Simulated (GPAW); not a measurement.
## Li2Se (Fm-3m): G0W0 on several meshes in GPAW

Wanted: mesh dependence and cost of G0W0 for Li2Se (Fm-3m).

Calculated with GPAW 26.7.0; PBE and many-body steps on it, plane waves.

Most raw output is cut from this account.

**1. The starting structure**

Symmetry: Fm-3m, No. 225, cubic system. Conventional cell: a = 6.005 Å, b = 6.005 Å, c = 6.005 Å, α = 90.00°, β = 90.00°, γ = 90.00°. Nearest to Li lie 4 Se at 2.60 Å. Nearest to Se lie 8 Li at 2.60 Å. Farther neighbours and most contacts between anions are not listed.

Coordinates:

```cif
data_structure
_symmetry_space_group_name_H-M 'Fm-3m'
_symmetry_Int_Tables_number 225
_cell_length_a 6.0050
_cell_length_b 6.0050
_cell_length_c 6.0050
_cell_angle_alpha 90.000
_cell_angle_beta 90.000
_cell_angle_gamma 90.000
_cell_volume 216.54
loop_
_atom_site_label
_atom_site_type_symbol
_atom_site_symmetry_multiplicity
_atom_site_Wyckoff_symbol
_atom_site_fract_x
_atom_site_fract_y
_atom_site_fract_z
_atom_site_occupancy
Li1 Li 8 c 0.25000 0.75000 0.75000 1
Se1 Se 4 a 0.00000 0.00000 0.00000 1
```

The cell and positions come from the Crystallography Open Database and are kept as given unless a step says otherwise.

**2. Empty states on the mesh, 4×4×4 mesh, 495 bands**

This step: GPAW 26.7.0; DFT, PBE, plane waves, PAW.

The sums over transitions need many empty states on a uniform mesh; this step solves for them.

The input, run.py:

```python
import json
import numpy as np
from gpaw.mpi import world
from gpaw import GPAW

calc = GPAW('gs.gpw').fixed_density(kpts={'size': (4, 4, 4), 'gamma': True},
    parallel={'domain': 1, 'band': 1},
    txt='nscf.txt')
calc.diagonalize_full_hamiltonian(nbands=495)
calc.write('full.gpw', mode='all')
res = {}
kpts = calc.get_ibz_k_points()
res['kpts'] = kpts
res['eigenvalues'] = [calc.get_eigenvalues(kpt=k) for k in range(len(kpts))]
res['n_electrons'] = calc.get_number_of_electrons()

if world.rank == 0:
    with open('result.json', 'w') as f:
        json.dump(res, f, default=lambda x: x.tolist())
```

On the command line:

```
mpirun -n 4 gpaw python run.py
```

The job ended after 14 s (4 MPI ranks of Arm Neoverse V2, shared host; peak memory 1.7 GiB).

This step gave:

- gap: 2.974 eV
- k of the valence top: 0, 0, 0
- k of the conduction bottom: 0.5, 0.5, 0
- least direct gap: 3.381 eV
- k points computed: 8
- lowest point of the top converged band, above the valence top: 239.2311 eV

On this mesh the gap is 2.974 eV.

**3. 4×4×4**

Now the one-shot GW correction: screening in the RPA, then the self-energy of the levels asked for.

This step: G0W0 on PBE, plane waves, PAW.

The input, run.py:

```python
import json
import numpy as np
from gpaw.mpi import world
from gpaw.response.g0w0 import G0W0

gw = G0W0('full.gpw',
    filename='gw',
    kpts=[0, 5],
    bands=(2, 6),
    ecut=75,
    nbands=79,
    integrate_gamma='WS',
    ppa=True)
gw.calculate()
res = {mode: {k: v for k, v in r.items() if k != 'sigma_eskwn'}
       for mode, r in gw.all_results.items()}

if world.rank == 0:
    with open('result.json', 'w') as f:
        json.dump(res, f, default=lambda x: x.tolist())
```

On the command line:

```
mpirun -n 4 gpaw python run.py
```

Wall time 12 s (4 MPI ranks); peak memory 1 GiB.

Numbers from this step:

| Quantity | Value |
| --- | --- |
| G0W0 gap on the points computed | 4.220 eV |
| least direct G0W0 gap on the computed points | 4.797 eV |
| Z at the valence top | 0.7952 |
| Z at the conduction bottom | 0.8266 |
| starting gap on the mesh | 2.974 eV |
| k of the valence top | 0, 0, 0 |
| k of the conduction bottom | 0.5, 0.5, 0 |

The gap on the mesh goes from 2.97 eV to 4.22 eV, a correction of +1.25 eV.

**4. Empty states on the mesh, 6×6×6 mesh, 89 bands**

This step: DFT, PBE, plane waves, PAW.

The input, run.py:

```python
import json
import numpy as np
from gpaw.mpi import world
from gpaw import GPAW

calc = GPAW('gs.gpw').fixed_density(kpts={'size': (6, 6, 6), 'gamma': True},
    nbands=103,
    convergence={'bands': 89},
    txt='nscf.txt')
calc.write('full.gpw', mode='all')
res = {}
kpts = calc.get_ibz_k_points()
res['kpts'] = kpts
res['eigenvalues'] = [calc.get_eigenvalues(kpt=k) for k in range(len(kpts))]
res['n_electrons'] = calc.get_number_of_electrons()

if world.rank == 0:
    with open('result.json', 'w') as f:
        json.dump(res, f, default=lambda x: x.tolist())
```

On the command line:

```
mpirun -n 4 gpaw python run.py
```

Elapsed: 19 s, on 4 MPI ranks; peak memory 0.73 GiB.

Numbers from this step:

```yaml
gap: 2.974 eV
k_of_the_valence_top: 0, 0, 0
k_of_the_conduction_bottom: 0.5, 0.5, 0
least_direct_gap: 3.381 eV
k_points_computed: 16
lowest_point_of_the_top_converged_band_above_the_valence_top: 69.4091 eV
```

On this mesh the gap is 2.974 eV.

**5. 6×6×6**

This step: G0W0 on PBE, plane waves, PAW.

The input, run.py:

```python
import json
import numpy as np
from gpaw.mpi import world
from gpaw.response.g0w0 import G0W0

gw = G0W0('full.gpw',
    filename='gw',
    kpts=[0, 12],
    bands=(2, 6),
    ecut=75,
    nbands=79,
    integrate_gamma='WS',
    ppa=True)
gw.calculate()
res = {mode: {k: v for k, v in r.items() if k != 'sigma_eskwn'}
       for mode, r in gw.all_results.items()}

if world.rank == 0:
    with open('result.json', 'w') as f:
        json.dump(res, f, default=lambda x: x.tolist())
```

On the command line:

```
mpirun -n 4 gpaw python run.py
```

The job ended after 47 s (4 MPI ranks; peak memory 1.1 GiB; 3.1 min of CPU time).

This step gave:

```yaml
g0w0_gap_on_the_points_computed: 4.214 eV
least_direct_g0w0_gap_on_the_computed_points: 4.783 eV
z_at_the_valence_top: 0.7954
z_at_the_conduction_bottom: 0.8273
starting_gap_on_the_mesh: 2.974 eV
k_of_the_valence_top: 0, 0, 0
k_of_the_conduction_bottom: 0.5, 0.5, 0
```

Against G0W0 in GPAW (4×4×4 mesh, 79 bands, screening to 75 eV, Godby-Needs plasmon pole), the gap moves by −0.006 eV.

**6. The runs together**

Times are wall times on 4 MPI ranks of Arm Neoverse V2, shared host, good to a factor of about two.

| run | mesh | bands | screening cutoff (eV) | DFT gap (eV) | gap on the mesh (eV) | direct (eV) | time |
| --- | --- | --- | --- | --- | --- | --- | --- |
| 4×4×4 | 4×4×4 | 79 | 75 | 2.974 | 4.220 | 4.797 | 12 s |
| 6×6×6 | 6×6×6 | 79 | 75 | 2.974 | 4.214 | 4.783 | 47 s |

**7. What came out**

| Item | Value |
| --- | --- |
| 4×4×4 | 4.220 eV |
| 6×6×6 | 4.214 eV |
| known limits | not at the basis limit; no spin-orbit coupling; coarse k mesh |

6×6×6: −0.006 eV against 4×4×4. Bands and cutoff are finite, so the gap is not at the basis limit. The miss can reach some tenths of an eV and take either sign; the mesh is an error of its own. These stock PAW sets were not made for GW; the filled d or f shell of Se lies in the frozen core, which bears on start and correction. In the G0W0 runs levels were corrected at 2 k points alone, so a gap called «on the mesh» is the least over those, and an edge elsewhere would be missed. The 4×4×4 mesh is coarse for this cell, which bears on the long-range parts of exchange and screening. The many-body steps are scalar-relativistic: spin-orbit coupling is not in them.

[Paths, hosts, dates, memory and timing lines, banners, echoed tables and standing remarks are left out of the program output.]

[Logs are printed without paths, hosts, clocks, repeated set-up lines and the standing remarks that a program may print on its own settings, such as how far it seeks lower states.]

[Runs of the session that timed out or met a known fault of the program may be left out.]

[Hosts, paths, dates, database ids (printed as entryN), source tags and the programs' standing remarks are cut or masked in the printed files.]
